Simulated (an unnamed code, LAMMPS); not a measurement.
# Na+ BF4- in gamma-butyrolactone, from a frame at 300 K (96 atoms): geometry optimisation

How does Na+ BF4- in gamma-butyrolactone, from a frame at 300 K (96 atoms) relax, and what do bonds, charges and levels look like afterwards?

Method: Kohn-Sham DFT, LDA, PAW (set soft_2), plane waves, in the unnamed code.

This is a report of a sequence of runs, with most program output left out.

## Step 1: The structure

The cell holds 96 atoms: 14 O, 28 C, 42 H, 2 B, 8 F and 2 Na. Its edges and angles: a = 10.223 Å, b = 10.223 Å, c = 10.223 Å, α = 90.0°, β = 90.0°, γ = 90.0°. 7 gamma-butyrolactone, 2 Na+, 2 BF4- placed at random, at 1.28 g/cm³; overlaps pushed apart, then 10 ps at 550 K with stiff harmonic cages for PF6 and BF4 with UFF radii; Joung-Cheatham ions (J. Phys. Chem. B 112, 9020 (2008)); MMFF94 bonds, angles, torsions, charges and radii (Halgren, J. Comput. Chem. 17, 490 (1996)) in harmonic and 12-6 forms; charges of ions scaled by 0.8. Snapshot after 30 ps at 300 K and fixed volume.

Limits known from the start: The network of contacts between molecules at the start is that of the classical potential that made the cell. The functional has no dispersion term, which matters for the binding between molecules or layers, where LDA binds through overlap of densities alone. Only the Γ point is sampled, in a cell whose shortest periodic width is 10 Å.

## Step 2: The classical run that made the cell

A classical potential makes the cell.

This step: classical MD, stiff harmonic cages for PF6 and BF4 with UFF radii; Joung-Cheatham ions (J. Phys. Chem. B 112, 9020 (2008)); MMFF94 bonds, angles, torsions, charges and radii (Halgren, J. Comput. Chem. 17, 490 (1996)) in harmonic and 12-6 forms; charges of ions scaled by 0.8 (LAMMPS 22 Jul 2025 - Update 4).

in.lmp reads:

```
# Na+ BF4- in gamma-butyrolactone
units real
atom_style full
boundary p p p
bond_style harmonic
angle_style harmonic
dihedral_style opls
improper_style harmonic
special_bonds lj 0 0 0.5 coul 0 0 0.75
read_data data.lmp
neigh_modify delay 0 every 1 check yes one 4000
comm_modify cutoff 12.0
timestep 0.5
thermo_style custom step time temp pe press density
thermo_modify norm yes
# push overlapping molecules apart
pair_style soft 2.6
pair_coeff * * 0.0
variable a equal ramp(1,60)
fix ad all adapt 1 pair soft a * * v_a
velocity all create 550 732216 mom yes dist gaussian
fix lim all nve/limit 0.03
fix lan all langevin 550 550 50 732217 zero yes
thermo 1000
run 3000 post no
unfix ad
pair_style lj/cut/coul/long 9.0
pair_modify mix arithmetic tail yes
pair_coeff 1 1 0.0763 2.9870   # O
pair_coeff 2 2 0.0678 3.4070   # C
pair_coeff 3 3 0.0678 3.3680   # C
pair_coeff 4 4 0.0763 3.0430   # O
pair_coeff 5 5 0.0216 2.5400   # H
pair_coeff 6 6 0.1800 3.6375   # B
# [... 20 lines left out ...]
compute msd all msd com yes
thermo 7500
fix md all nvt temp 300 300 100
run 30000 post no
print "== T300: mean square displacement over the hold $(c_msd[4]:%.2f) A^2"
unfix md
uncompute msd
write_dump all custom T300.dump id type xs ys zs modify sort id
```

The run is started by

```
$ lmp -in in.lmp -log none -nocite
```

The input also reads data.lmp (atoms, bonds and types; not printed here).

## Step 3: Single point at the start

The forces at the start show how far the geometry lies from a minimum of this functional.

input.yaml reads:

```yaml
crystal:
  lattice:
    - [10.22276, 0.0, 0.0]
    - [0.0, 10.22276, 0.0]
    - [0.0, 0.0, 10.22276]
  atoms:
    - { symbol: O, position: [0.18834, 0.40178, 0.22192] }
    - { symbol: C, position: [0.23732, 0.36653, 0.32477] }
    - { symbol: C, position: [0.23725, 0.23047, 0.36956] }
    - { symbol: C, position: [0.24289, 0.25076, 0.52049] }
    - { symbol: C, position: [0.32805, 0.36232, 0.53097] }
    - { symbol: O, position: [0.29509, 0.44394, 0.42104] }
    - { symbol: H, position: [0.15062, 0.17837, 0.33378] }
    - { symbol: H, position: [0.32456, 0.18166, 0.32881] }
    - { symbol: H, position: [0.14507, 0.28165, 0.55434] }
    - { symbol: H, position: [0.27962, 0.16254, 0.57318] }
    - { symbol: H, position: [0.31183, 0.40587, 0.62] }
    - { symbol: H, position: [0.43317, 0.33311, 0.52868] }
    - { symbol: O, position: [0.68482, 0.25496, 0.75584] }
    - { symbol: C, position: [0.6749, 0.37214, 0.72892] }
    - { symbol: C, position: [0.7002, 0.43583, 0.60363] }
    - { symbol: C, position: [0.63808, 0.56975, 0.62281] }
    - { symbol: C, position: [0.67233, 0.58433, 0.76186] }
    - { symbol: O, position: [0.6538, 0.46546, 0.81985] }
    - { symbol: H, position: [0.80608, 0.43934, 0.59202] }
    - { symbol: H, position: [0.65611, 0.37748, 0.52192] }
    - { symbol: H, position: [0.68106, 0.64364, 0.56363] }
    - { symbol: H, position: [0.53625, 0.55988, 0.58763] }
    - { symbol: H, position: [0.77268, 0.61836, 0.77276] }
    - { symbol: H, position: [0.60699, 0.648, 0.80767] }
    - { symbol: O, position: [0.17299, 0.66104, 0.59926] }
    - { symbol: C, position: [0.09253, 0.67435, 0.51525] }
    - { symbol: C, position: [0.09422, 0.78038, 0.42313] }
    - { symbol: C, position: [0.02971, 0.71649, 0.30668] }
    - { symbol: C, position: [0.92883, 0.6386, 0.37939] }
    - { symbol: O, position: [0.99656, 0.58588, 0.48452] }
    - { symbol: H, position: [0.03705, 0.86192, 0.45784] }
    - { symbol: H, position: [0.19736, 0.81213, 0.39373] }
    - { symbol: H, position: [0.98572, 0.78168, 0.23808] }
    - { symbol: H, position: [0.09318, 0.64225, 0.26166] }
    - { symbol: H, position: [0.84331, 0.69556, 0.42015] }
    - { symbol: H, position: [0.90208, 0.55717, 0.31993] }
    - { symbol: O, position: [0.19005, 0.52478, 0.89691] }
    - { symbol: C, position: [0.10391, 0.44567, 0.88397] }
    - { symbol: C, position: [0.97451, 0.45423, 0.95202] }
    - { symbol: C, position: [0.93635, 0.31338, 0.94575] }
    - { symbol: C, position: [0.99013, 0.27085, 0.81454] }
    - { symbol: O, position: [0.10627, 0.34454, 0.79665] }
    - { symbol: H, position: [0.98476, 0.49081, 0.04434] }
    - { symbol: H, position: [0.90098, 0.51651, 0.90083] }
    - { symbol: H, position: [0.99007, 0.2649, 0.0211] }
    - { symbol: H, position: [0.83518, 0.30135, 0.96877] }
    - { symbol: H, position: [0.00399, 0.16458, 0.81001] }
    - { symbol: H, position: [0.92344, 0.30616, 0.74098] }
    - { symbol: O, position: [0.55566, 0.40037, 0.26125] }
    - { symbol: C, position: [0.52578, 0.50705, 0.2179] }
    - { symbol: C, position: [0.50998, 0.63429, 0.2914] }
    - { symbol: C, position: [0.41813, 0.69758, 0.20564] }
    - { symbol: C, position: [0.46455, 0.66238, 0.07075] }
    - { symbol: O, position: [0.49684, 0.53003, 0.08956] }
    - { symbol: H, position: [0.4723, 0.62169, 0.38847] }
    - { symbol: H, position: [0.60088, 0.68175, 0.29589] }
    - { symbol: H, position: [0.32134, 0.65238, 0.20986] }
    - { symbol: H, position: [0.41932, 0.80097, 0.22269] }
    - { symbol: H, position: [0.3855, 0.65803, 0.99142] }
    - { symbol: H, position: [0.54889, 0.72342, 0.03644] }
    - { symbol: O, position: [0.30842, 0.89209, 0.96229] }
    - { symbol: C, position: [0.35157, 0.00085, 0.98033] }
    - { symbol: C, position: [0.29238, 0.13187, 0.95619] }
    - { symbol: C, position: [0.40448, 0.22659, 0.96689] }
    - { symbol: C, position: [0.49931, 0.15209, 0.05873] }
    - { symbol: O, position: [0.47753, 0.01987, 0.01514] }
    - { symbol: H, position: [0.24651, 0.13209, 0.85773] }
    - { symbol: H, position: [0.22191, 0.15527, 0.02236] }
    - { symbol: H, position: [0.4388, 0.23852, 0.86736] }
    - { symbol: H, position: [0.36862, 0.32072, 0.00765] }
    - { symbol: H, position: [0.60326, 0.17091, 0.04642] }
    - { symbol: H, position: [0.48348, 0.16154, 0.16127] }
    - { symbol: O, position: [0.80973, 0.04699, 0.56826] }
    - { symbol: C, position: [0.81819, 0.11968, 0.47109] }
    - { symbol: C, position: [0.72676, 0.10998, 0.35593] }
    - { symbol: C, position: [0.81734, 0.18364, 0.2618] }
    - { symbol: C, position: [0.86984, 0.28529, 0.3506] }
    - { symbol: O, position: [0.8977, 0.22294, 0.46642] }
    [... 12 atom lines left out ...]
    - { symbol: F, position: [0.38664, 0.89488, 0.64018] }
    - { symbol: F, position: [0.45232, 0.95733, 0.4294] }
    - { symbol: F, position: [0.60306, 0.87104, 0.58801] }
    - { symbol: F, position: [0.50822, 0.06047, 0.61627] }
    - { symbol: Na, position: [0.22264, 0.75999, 0.80762] }
    - { symbol: Na, position: [0.68663, 0.01946, 0.73081] }
kpoints:
  mp_grid: { grid: [1, 1, 1] }
hamiltonian:
  xc: lda
scf:
  occupations: { method: gaussian, width: 0.025 }
output:
  forces: true
  stress: true
  populations: true
  dos:
    method: { smearing: { sigma: 0.15 } }
    de: 0.1
    projected: { site_lists: { B: [B], C: [C], F: [F], H: [H], Na: [Na] } }
  eigenvalues: true
```

The run is started by

```
$ dft run input.yaml --threads 4 --pin off --max-ram 8192MiB --backend cpu --events-out ev --progress --plain --runs-dir out
```

Elapsed: 14 s, on 4 threads of Arm Neoverse V1, shared host; peak memory 1.1 GiB.

The run gave:

```
free energy                                      : -24819.2077 eV
free energy per atom                             : -258.5334 eV/atom
SCF cycles                                       : 11
pressure                                         : 1.439 GPa
r.m.s. force component                           : 0.9796 eV/Å
longest force                                    : 4.655 eV/Å
Fermi energy                                     : 1.005 eV
gap (highest filled to lowest empty level) : 4.506 eV
spilling of the projection                       : 0.01066
```

The r.m.s. force component of 0.98 eV/Å and the pressure of 1.4 GPa set the starting point.

Neighbours are counted within 1.34 Å (H-C), 1.85 Å (C-C), 1.73 Å (C-O), 2.98 Å (O-Na), 1.72 Å (F-B), 2.61 Å (F-Na).

Length of the force by element and coordination:

```tsv
element	coordination	atoms	mean length of the force (eV/Å)	spread	least	most
B	all	2	2.24	0.179	2.06	2.42
C	all	28	1.93	1.02	0.22	4.66
C	3	7	1.70	1.40	0.368	4.66
C	4	21	2.01	0.842	0.22	3.23
F	all	8	1.32	0.337	0.834	1.89
F	1	4	1.44	0.314	1.04	1.89
F	2	4	1.20	0.314	0.834	1.66
H	all	42	1.06	0.761	0.0765	3.52
Na	all	2	0.386	0.0533	0.333	0.440
Na	4	1	0.440	0	0.440	0.440
Na	5	1	0.333	0	0.333	0.333
O	all	14	1.64	0.755	0.137	3.19
O	1	2	1.26	0.427	0.830	1.68
O	2	12	1.70	0.779	0.137	3.19
```

## Step 4: Cell and atoms relaxed

Cell and atoms are freed together, to release stress as well as forces.

input.yaml, the sections that differ from step 3:

```yaml
output:
  forces: true
relax:
  f_tol: 0.05
  max_steps: 200
  cell: {}
# crystal, kpoints, hamiltonian, scf: as in step 3
```

Run time: 4.5 min. Hardware: 4 threads; peak memory 1.1 GiB.

Step by step (22 of 34):

```tsv
step	energy less that of the first step (eV)	largest force component (eV/Å)	pressure (GPa)	volume (Å³)
1	0.0000	3.4117	1.44	1068.33
3	-5.0524	0.7142	-0.48	975.34
4	-5.3984	0.3682	-0.44	958.30
6	-5.7905	0.1526	-0.17	942.25
7	-5.8995	0.2113	-0.28	938.35
9	-5.9674	0.7888	-0.20	938.73
10	-5.9788	0.2509	0.40	939.13
12	-6.0262	0.1814	-0.03	936.27
14	-6.0562	0.2977	-0.24	935.03
15	-6.0774	0.1271	-0.07	933.67
17	-6.1284	0.1327	-0.22	930.67
18	-6.1389	0.0992	0.03	931.23
20	-6.1483	0.0557	0.10	931.30
21	-6.1490	0.1113	-0.10	932.09
23*	-5.9111	0.0447	-0.46	931.27
25	-6.0876	0.0454	0.03	902.08
26	-6.0848	0.0492	-0.08	903.39
28*	-5.9751	0.0178	-0.14	901.49
29	-6.0290	0.0329	0.00	891.51
31*	-5.9988	0.0147	-0.02	891.67
32	-6.0104	0.0196	-0.01	889.56
34*	-6.0037	0.0135	-0.01	889.33
```

Relaxation steps marked * repeat the geometry before them on a plane-wave basis chosen anew for their cell, so energy and pressure can jump there. Other such steps can lie between the rows shown. Relaxation step 19 was tried and not accepted.

```tsv
cell as run	before	after	change
a (Å)	10.223	9.472	-7.3 %
b (Å)	10.223	9.340	-8.6 %
c (Å)	10.223	10.148	-0.7 %
α (°)	90.00	93.55	+3.9 %
β (°)	90.00	83.70	-7.0 %
γ (°)	90.00	87.34	-3.0 %
volume (Å³/atom)	11.13	9.26	-16.8 %
```

The atoms that moved most (Å, as changes of fractional coordinates times the final cell):

```tsv
atom	dx	dy	dz	length
O61	0.898	-0.446	-0.638	1.188
H68	0.047	-1.038	0.406	1.116
O25	-0.868	-0.343	0.563	1.090
H83	0.242	-0.440	-0.847	0.984
H33	-0.029	0.720	0.659	0.976
H20	-0.537	-0.596	0.466	0.928
H81	-0.291	-0.428	-0.758	0.918
O37	0.734	-0.009	-0.462	0.868
```

The relaxation changed the energy by -62.5 meV/atom, and atoms moved by 0.61 Å r.m.s., 1.2 Å at most.

## Step 5: Local order after relaxation

Bonds before and after, by the cutoffs listed below:

```tsv
pair	bonds before	bonds after	mean before (Å)	mean after (Å)	spread before (Å)	spread after (Å)
H-C	42	42	1.087	1.102	0.030	0.003
C-C	21	21	1.494	1.504	0.033	0.009
C-O	21	21	1.328	1.330	0.083	0.094
O-Na	5	6	2.357	2.332	0.166	0.138
F-B	8	8	1.398	1.397	0.018	0.012
F-Na	5	6	2.369	2.300	0.224	0.072
```

Density 1.54 g/cm³, 9.264 Å³ an atom.

g(r), total and by pair (bins of 0.2 Å):

```tsv
r (Å)	total	H-H	H-C	H-O	H-F	H-B	H-Na
1.00	0.80	0.00	3.12	0.00	0.00	0.00	0.00
1.20	2.18	0.00	7.15	0.00	0.00	0.00	0.00
1.40	1.13	0.00	0.00	0.00	0.00	0.00	0.00
1.60	0.46	0.00	0.00	0.00	0.00	0.00	0.00
1.80	0.51	2.64	0.00	0.00	0.00	0.00	0.00
2.00	0.36	0.38	0.14	1.96	0.00	0.00	0.00
2.20	1.93	0.56	4.33	1.10	1.32	0.00	0.00
2.40	1.21	2.38	0.00	0.71	1.48	0.00	0.00
2.60	0.37	0.54	0.22	1.23	0.47	0.59	0.00
2.80	1.21	1.69	1.68	2.69	0.55	1.58	0.00
3.00	0.95	1.18	0.88	1.21	1.62	0.00	0.91
3.20	1.07	0.59	1.00	1.58	0.71	2.08	1.20
3.40	0.96	0.58	1.16	0.78	0.64	2.17	1.49
3.60	0.75	0.58	0.58	0.47	0.72	0.66	1.96
3.80	1.01	1.08	1.04	0.86	1.16	0.30	1.14
4.00	0.95	0.96	0.85	1.14	1.00	0.55	0.79
4.20	1.04	1.08	0.83	1.33	0.96	1.17	1.45
4.40	0.90	0.62	0.90	1.07	0.93	1.99	0.44
4.60	1.01	1.12	1.12	0.85	1.04	0.20	0.99
```

Bonds by pair of elements; cutoffs follow the first minimum of g(r), held within bounds set by covalent radii, and pairs that aren't listed don't count as bonded:

```tsv
pair A-B	cutoff (Å)	bonds	mean length (Å)	spread (Å)	shortest (Å)	B about A	A about B
H-C	1.34	42	1.10	0.003	1.10	1	1.5
C-C	1.85	21	1.50	0.009	1.49	1.5	1.5
C-O	1.73	21	1.33	0.094	1.21	0.75	1.5
O-Na	2.71	6	2.33	0.138	2.23	0.429	3
F-B	1.72	8	1.40	0.012	1.38	1	4
F-Na	2.83	6	2.3	0.072	2.20	0.75	3
```

How many atoms have how many bonded neighbours:

```tsv
element	mean	1	2	3	4	6
B	4	0	0	0	2	0
C	3.75	0	0	7	21	0
F	1.75	2	6	0	0	0
H	1	42	0	0	0	0
Na	6	0	0	0	0	2
O	1.93	2	11	1	0	0
```

Bond angles (no mean is given where the spread exceeds 20°):

```tsv
angle	count	mean (°)	spread (°)
C-C-H	70	112	2.6
H-C-H	21	108	1.2
C-C-O	21	115	10.5
F-Na-O	18	101	19.5
C-C-C	14	102	0.8
```

Bond length by coordination (bonds to H left out):

```tsv
element	coordination	atoms	mean bond length (Å)
C	3	7	1.35
C	4	21	1.50
F	1	2	1.38
F	2	6	1.85
O	1	2	1.21
O	2	11	1.55
O	3	1	1.81
```

Rings of the network by King's shortest-path rule, up to 12 atoms, one path for each pair of neighbours; H, halogens, alkali and alkaline-earth atoms are left out, and the last column divides by all other atoms, bonded or not:

```tsv
ring size (atoms)	rings	per network atom
5	7	0.159
```

First main peaks of g(r), for some of the pairs, lie near 1.1 Å (H-C) and 2.1 Å (H-O). By these cutoffs all B atoms have 4, 75 % of C atoms have 4, 75 % of F atoms have 2 and all H atoms have 1 bonded neighbour. The C-C-H angle averages 112° with a spread of 3°. All rings counted have 5 atoms.

[end of part 1 of 2]

[Logs are printed without paths, hosts, clocks, repeated set-up lines and the standing remarks that a program may print on its own settings, such as how far it seeks lower states.]

[Hosts, paths, dates, database ids (printed as entryN), source tags and the programs' standing remarks are cut or masked in the printed files.]

[The MMFF94 radii named for the starting cell were scaled by 0.96; in molecules described by MMFF94, hydrogen bound to N, O or S took a small fixed 12-6 site in their place.]
